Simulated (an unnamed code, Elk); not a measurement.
# Polarisability and absorbance of two-dimensional TiSe2 (model structure), part 2 of 2

A sheet has no bulk dielectric constant, so the results for TiSe2 (model structure) are given per area. The cell was made here by substitution or stacking, whether or not such a phase is known. The cell is first relaxed with the unnamed code.

Elk 11.2.3 (patched build); DFT, PBEsol, all-electron APW+lo, Dirac cores, scalar-relativistic bands, independent-particle optical response without local fields.

So far: Starting point; Relaxation.

## Step 3: Ground state

The self-consistent density comes first; it also tells whether there is a gap, which decides the occupations and the need for a Drude term.

This step: DFT, PBEsol, all-electron APW+lo, Dirac cores, scalar-relativistic bands, ground state (Elk 11.2.3 (patched build)).

The cell differs from the one that the last finished run ended in (c 30.123 → 19.415 Å).

The input, elk.in:

```
tasks
  0
  120

xctype
  22

nempty
  14

lorbcnd
  .true.

rgkmax
  7.0

swidth
  0.0018375

maxscl
  100

epsengy
  1e-05

sppath
  './'

avec
  6.568077878052 -0.000000005319 0.000000000000
  3.284038943632 5.688122293769 0.000000000000
  0.000000000000 0.000000000000 36.689691846082

atoms
  2
  'Se.in'
  2
  1.000000000000 1.000000000000 0.579592706500   0.000 0.000 0.000
  0.666666666667 0.666666666667 0.420407293500   0.000 0.000 0.000
  'Ti.in'
  1
  0.333333333333 0.333333333333 0.500000000000   0.000 0.000 0.000

ngridk
  11 11 1
```

The run is started by

```console
$ OMP_NUM_THREADS=2 elk
```

Numbers of over 12 decimals in the logs are rounded to 6 here.

What it wrote:

```text
┌─────────────────────────┐
│ Elk code version 11.2.3 │
└─────────────────────────┘

All units are atomic (Hartree, Bohr, etc.)

┌─────────────────────────────────────────────────┐
│ Ground-state run starting from atomic densities │
└─────────────────────────────────────────────────┘

Lattice vectors :
   6.568077878     -0.5319000000E-08   0.000000000
   3.284038944       5.688122294       0.000000000
   0.000000000       0.000000000       36.68969185

Reciprocal lattice vectors :
  0.9566246657     -0.5523075093       0.000000000
  0.8945459211E-09   1.104615017      -0.000000000
  -0.000000000       0.000000000      0.1712520599

Unit cell volume      :    1370.727996
Brillouin zone volume :   0.1809623894

Muffin-tin inner radius fraction :   0.1000000000E-01

Nuclei treated as point charges

Species : 1 (Se)
 parameters loaded from : Se.in
 name : selenium
 nuclear charge    :   -34.00000000
 electronic charge :    34.00000000
 atomic mass :    143935.2749
 muffin-tin radius :    2.368096140
 number of radial points in muffin-tin :    993
 inner part over the whole radius :   0.9857560111E-02
 number on inner part of muffin-tin    :    702
 approximate nuclear radius :   0.7785908700E-04
 number of mesh points to nuclear radius :    343
 atomic positions (lattice), magnetic fields (Cartesian) :
  1 :  -0.33333333 -0.33333333  0.07959271    0.00000000  0.00000000  0.00000000
  2 :   0.33333333  0.33333333 -0.07959271    0.00000000  0.00000000  0.00000000

Species : 2 (Ti)
 parameters loaded from : Ti.in
 name : titanium
 nuclear charge    :   -22.00000000
 electronic charge :    22.00000000
 atomic mass :    87256.20317
 muffin-tin radius :    2.368096140
 number of radial points in muffin-tin :    993
 inner part over the whole radius :   0.9869678249E-02
 number on inner part of muffin-tin    :    698
 approximate nuclear radius :   0.6805665174E-04
 number of mesh points to nuclear radius :    325
 atomic positions (lattice), magnetic fields (Cartesian) :
  1 :   0.00000000  0.00000000  0.00000000    0.00000000  0.00000000  0.00000000

Total number of atoms per unit cell :    3
Total muffin-tin volume :    166.8813690
 ratio of muffin-tin to unit cell volume :   0.1217465240

Spin treatment :
 spin-unpolarised

Number of Bravais lattice symmetries :   24
Number of crystal symmetries         :   12
Crystal has inversion symmetry
Real symmetric eigensolver will be used

k-point grid :     11    11     1
k-point offset :    0.000000000       0.000000000       0.000000000
k-point set is reduced with full crystal symmetry group
Total number of k-points :       16

Muffin-tin radius times maximum |G+k| :    7.000000000
 using average radius
Maximum |G+k| for APW functions       :    2.955961070
Maximum (1/2)|G+k|²                   :    4.368852924
Maximum |G| for potential and density :    12.00000000
Constant for pseudocharge density :    7
 order of it for each species :   14  14
 order of it for pair densities of each species (exact exchange by exxq0 0: 14) :   10  10
Radial integration step length :    1

G-vector grid sizes :     27    27   144
Number of G-vectors :    40149

Maximum angular momentum used for
 APW functions            :    8
 outer part of muffin-tin :    6
 inner part of muffin-tin :    2

Total nuclear charge    :   -90.00000000
Total core charge       :    46.00000000
Total valence charge    :    44.00000000
Total excess charge     :    0.000000000
Total electronic charge :    90.00000000

Effective Wigner radius, rₛ :    1.537706280

Number of empty states         :     42
Total number of valence states :     65
Total number of core states    :     46

Conduction state local-orbitals added automatically
Third-order local-orbitals added for an l without core states : F
Total number of local-orbitals :    190

Exchange-correlation functional :     22     0     0
 PBEsol, Phys. Rev. Lett. 100, 136406 (2008)
 gradient requirement :    1
 generalised gradient approximation (GGA)

Smearing type :    3
 Fermi-Dirac
Smearing width :   0.1837500000E-02
Effective electronic temperature (K) :    580.2366081

Mixing type :    3
 Broyden mixing, J. Phys. A: Math. Gen. 17, L317 (1984)

Kohn-Sham potential initialised from atomic data

┌──────────────────────────────┐
│ Self-consistent loop started │
└──────────────────────────────┘

┌─────────────────┐
│ Loop number : 1 │
└─────────────────┘

Energies :
 Fermi                       :    -0.141447
 sum of occupied eigenvalues :     -3340.7416640278
 electron kinetic            :      5831.8481981245
 core electron kinetic       :      5347.8700573525
 Coulomb                     :     -11328.752072021
 Coulomb potential           :     -8884.7475582940
 nuclear-nuclear             :      1611.6438550684
 electron-nuclear            :     -17000.998620924
 Hartree                     :      4060.6026938344
 Madelung                    :     -6886.3782928744
 xc potential                :     -287.84230385823
 exchange                    :     -208.93914109347
 correlation                 :     -4.910142
 electron entropic           :    -0.17234697949853E-03
 total energy                :     -5710.7533295204

Density of states at Fermi energy :    15.34286913
 (states/Hartree/unit cell)

Estimated indirect band gap :   0.8751514866E-02
 from k-point 2 to k-point 6
Estimated direct band gap   :   0.3600790358E-01
 at k-point 2

Charges :
 core                        :    46.00000000
 valence                     :    44.00000000
 interstitial                :    4.842212512
 muffin-tins (core leakage)
  species : 1 (Se)
   atom 1                    :    32.53516919     (  0.7393927186E-04)
   atom 2                    :    32.53516919     (  0.7393927186E-04)
  species : 2 (Ti)
   atom 1                    :    20.08744912     ( -0.2193676707E-06)
 total in muffin-tins        :    85.15778749
 total calculated charge     :    89.99911708
 total charge                :    90.00000000
 error                       :   0.8829208899E-03

┌─────────────────┐
│ Loop number : 2 │
└─────────────────┘

Energies :
 Fermi                       :    -0.140871
 sum of occupied eigenvalues :     -3340.6710061423
 electron kinetic            :      5831.8311543607
 core electron kinetic       :      5347.8427681254
 Coulomb                     :     -11328.779526501
 Coulomb potential           :     -8884.7601771891
 nuclear-nuclear             :      1611.6438550684
 electron-nuclear            :     -17001.041406031
 Hartree                     :      4060.6180244618
 Madelung                    :     -6886.3994379061
 xc potential                :     -287.74198331390
 exchange                    :     -208.94209285107
 correlation                 :     -4.910159
 electron entropic           :    -0.17609595138007E-03
 total energy                :     -5710.8007998306

Density of states at Fermi energy :    15.67016937
 (states/Hartree/unit cell)

Estimated indirect band gap :   0.8369977527E-02
 from k-point 2 to k-point 6
Estimated direct band gap   :   0.3554959492E-01
 at k-point 2

Charges :
 core                        :    46.00000000
 valence                     :    44.00000000
 interstitial                :    4.841234616
 muffin-tins (core leakage)
  species : 1 (Se)
   atom 1                    :    32.53140271     (  0.7393883760E-04)
   atom 2                    :    32.53140271     (  0.7393883760E-04)
  species : 2 (Ti)
   atom 1                    :    20.09595997     ( -0.2193697952E-06)
 total in muffin-tins        :    85.15876538
 total calculated charge     :    89.99911749
 total charge                :    90.00000000
 error                       :   0.8825082594E-03

RMS change in Kohn-Sham potential (target) :   0.1866586169     (  0.1000000000E-05)
Absolute change in total energy (target)   :   0.4747031028E-01 (  0.1000000000E-04)

[... 12 loops left out ...]

┌──────────────────┐
│ Loop number : 15 │
└──────────────────┘

Energies :
 Fermi                       :    -0.71816905939219E-01
 sum of occupied eigenvalues :     -3334.5061690357
 electron kinetic            :      5833.7281126040
 core electron kinetic       :      5347.7880508475
 Coulomb                     :     -11329.916502597
 Coulomb potential           :     -8887.6279728508
 nuclear-nuclear             :      1611.6438550684
 electron-nuclear            :     -17000.438902865
 Hartree                     :      4058.8785451998
 Madelung                    :     -6886.1025161717
 xc potential                :     -280.60630878889
 exchange                    :     -209.06443468656
 correlation                 :     -4.909312
 electron entropic           :    -0.34454514094062E-03
 total energy                :     -5710.1624816743

Density of states at Fermi energy :    34.79698524
 (states/Hartree/unit cell)

Estimated indirect band gap :   0.2666198549E-02
 from k-point 2 to k-point 5
Estimated direct band gap   :   0.2453830018E-01
 at k-point 2

Charges :
 core                        :    46.00000000
 valence                     :    44.00000000
 interstitial                :    4.821729388
 muffin-tins (core leakage)
  species : 1 (Se)
   atom 1                    :    32.44655084     (  0.7294228414E-04)
   atom 2                    :    32.44655084     (  0.7294228414E-04)
  species : 2 (Ti)
   atom 1                    :    20.28516893     ( -0.2194010058E-06)
 total in muffin-tins        :    85.17827061
 total calculated charge     :    89.99915562
 total charge                :    90.00000000
 error                       :   0.8443784638E-03

RMS change in Kohn-Sham potential (target) :   0.2708997244E-06 (  0.1000000000E-05)
Absolute change in total energy (target)   :   0.3126722731E-05 (  0.1000000000E-04)

Convergence targets achieved

┌──────────────────┐
│ Loop number : 16 │
└──────────────────┘

Energies :
 Fermi                       :    -0.71816913942607E-01
 sum of occupied eigenvalues :     -3334.5061740951
 electron kinetic            :      5833.7281046626
 core electron kinetic       :      5347.7880466825
 Coulomb                     :     -11329.916500012
 Coulomb potential           :     -8887.6279716195
 nuclear-nuclear             :      1611.6438550684
 electron-nuclear            :     -17000.438899102
 Hartree                     :      4058.8785440211
 Madelung                    :     -6886.1025142026
 xc potential                :     -280.60630713820
 exchange                    :     -209.06443464642
 correlation                 :     -4.909312
 electron entropic           :    -0.34454505873077E-03
 total energy                :     -5710.1624869885

Density of states at Fermi energy :    34.79697606
 (states/Hartree/unit cell)

Estimated indirect band gap :   0.2666203757E-02
 from k-point 2 to k-point 5
Estimated direct band gap   :   0.2453830126E-01
 at k-point 2

Charges :
 core                        :    46.00000000
 valence                     :    44.00000000
 interstitial                :    4.821729503
 muffin-tins (core leakage)
  species : 1 (Se)
   atom 1                    :    32.44655094     (  0.7294228319E-04)
   atom 2                    :    32.44655094     (  0.7294228319E-04)
  species : 2 (Ti)
   atom 1                    :    20.28516861     ( -0.2194008388E-06)
 total in muffin-tins        :    85.17827050
 total calculated charge     :    89.99915562
 total charge                :    90.00000000
 error                       :   0.8443792246E-03

┌──────────────────────────────┐
│ Self-consistent loop stopped │
└──────────────────────────────┘

Wrote STATE.OUT
```

Numbers from this step:

```
total energy           : -5710 Ha
Fermi energy           : -1.954 eV
DOS at the Fermi level : 1.279 states/eV/cell
```

There are states at the Fermi level within the smearing, so the occupations stay smeared and the carriers get a Drude term.

## Step 4: Independent particles

The spectrum is a sum over vertical transitions between filled and empty bands at the fixed density, so many empty bands are needed.

This step: DFT, PBEsol, all-electron APW+lo, Dirac cores, scalar-relativistic bands, independent-particle optical response without local fields (Elk 11.2.3 (patched build)).

elk.in, as its differences from that of step 3:

```diff
@@ -1,4 +1,10 @@
 tasks
-  0
-  120
+  121
+
+optcomp
+  1 1
+  3 3
+
+intraband
+  .true.
 
@@ -17,9 +23,7 @@
 swidth
-  0.0018375
+  0.0055124
 
-maxscl
-  100
-
-epsengy
-  1e-05
+wplot
+  400 100 0
+  0.0 0.73499
```

The run is started by

```console
$ OMP_NUM_THREADS=2 elk
```

What it wrote:

```text
┌─────────────────────────────────┐
│ Elk code version 11.2.3 started │
└─────────────────────────────────┘

Info(readinput): the functional depends on the density's gradient
 muffin-tin radial points multiplied by    2.00000
 (not where nrmtscf is given)

┌────────────────────┐
│ Current task : 121 │
└────────────────────┘
Info(checkmt): changed muffin-tin radius of species 1 (Se) from   2.4000 to   2.3681
Info(checkmt): changed muffin-tin radius of species 2 (Ti) from   2.4000 to   2.3681

Info(findsymcrys): atomic basis shift (lattice) :
  0.6666666667      0.6666666667      0.5000000000
See GEOMETRY.OUT for new atomic positions

Info(dielectric):
 dielectric tensor written to EPSILON_ij.OUT
 optical conductivity written to SIGMA_ij.OUT
 plasma frequency written to PLASMA_ij.OUT
 for components
  i = 1, j = 1
  i = 3, j = 3

┌──────────────────┐
│ Elk code stopped │
└──────────────────┘
```

The absorbance of the free sheet, E ∥ x has structure finer than the step of the table below, so its rows give means over 0.5 eV, whole bins alone (the curve runs from 0.300 to 20.0 eV). Peaks (eV: height): 1.05: 14.4, 1.95: 5.67, 3.75: 14.1, 4.85: 12.5, 9.85: 14.6.

Sum at mesh points, not converged in k. The absorbance of the free sheet, E ∥ x by photon energy; means over each step:

```
photon energy (eV)  absorbance of the free sheet, E ∥ x (%)
               1.0                                     10.8
               1.5                                     5.36
               2.0                                     4.92
               2.5                                     5.26
               3.0                                     6.65
               3.5                                     10.2
               4.0                                     12.6
               4.5                                     11.6
               5.0                                     11.1
               5.5                                     8.61
               6.0                                     5.78
               6.5                                     4.98
               7.0                                     4.66
               7.5                                     6.79
               8.0                                     9.58
               8.5                                     10.3
               9.0                                     11.3
               9.5                                     13.3
              10.0                                     13.7
              10.5                                     11.3
              11.0                                     8.82
              11.5                                     9.38
              12.0                                     9.21
              12.5                                     8.10
              13.0                                     6.39
              13.5                                     6.92
              14.0                                     6.61
              14.5                                     5.60
              15.0                                     5.11
              15.5                                     3.78
              16.0                                     3.34
              16.5                                     3.09
              17.0                                     2.63
              17.5                                     2.39
              18.0                                     2.00
              18.5                                     2.07
              19.0                                     1.84
              19.5                                     1.85
```

The Im polarisability per area, E ∥ x has structure finer than the step of the table below, so its rows give means over 0.5 eV, whole bins alone (the curve runs from 0.300 to 20.0 eV). Peaks (eV: height): 1.05: 25.4, 3.70: 6.99.

Sum at mesh points, not converged in k. Im polarisability per area, E ∥ x against photon energy; means over each step:

```
photon energy (eV)  Im polarisability per area, E ∥ x (Å)
               1.0                                   19.1
               1.5                                   6.18
               2.0                                   4.10
               2.5                                   3.48
               3.0                                   3.73
               3.5                                   5.13
               4.0                                   5.72
               4.5                                   4.59
               5.0                                   3.96
               5.5                                   2.70
               6.0                                   1.62
               6.5                                   1.27
               7.0                                   1.10
               7.5                                   1.53
               8.0                                   2.09
               8.5                                   2.12
               9.0                                   2.24
               9.5                                   2.55
              10.0                                   2.51
              10.5                                   1.92
              11.0                                   1.39
              11.5                                   1.42
              12.0                                   1.33
              12.5                                   1.11
              13.0                                  0.828
              13.5                                  0.868
              14.0                                  0.797
              14.5                                  0.645
              15.0                                  0.566
              15.5                                  0.400
              16.0                                  0.340
              16.5                                  0.305
              17.0                                  0.250
              17.5                                  0.220
              18.0                                  0.178
              18.5                                  0.180
              19.0                                  0.155
              19.5                                  0.152
```

## Step 5: Summary of results

What this shows: At this level (PBEsol, independent particles) the TiSe2 sheet is metallic or nearly so and absorbs 4.0 % of green light at normal incidence. The carriers' damping of 0.15 eV is typed, not computed; it shapes the response at the lowest energies. The run has no spin polarisation; magnetic order or correlation, untested here, could change the spectrum. The curves end at 20 eV, about where the summed bands run out. In the base run the cell is 19.4 Å high, and the in-plane polarisability is (ε − 1) times that height over 4π; a run in another cell uses its own height. The sum runs over mesh points 0.19 Å⁻¹ apart with no interpolation, so peaks are partly noise of the mesh, and the Drude plasma energy, a sum over the Fermi surface, isn't converged. Besides steps told in other documents, this task had 3 runs with a known fault of program or setting; those not told in a step above aren't shown.

[Machine, clock and banner lines and Python warnings are left out of the logs.]

[Logs are printed without paths, hosts, clocks, repeated set-up lines and the standing remarks that a program may print on its own settings, such as how far it seeks lower states.]

[Hosts, paths, dates, database ids (printed as entryN), source tags and the programs' standing remarks are cut or masked in the printed files.]
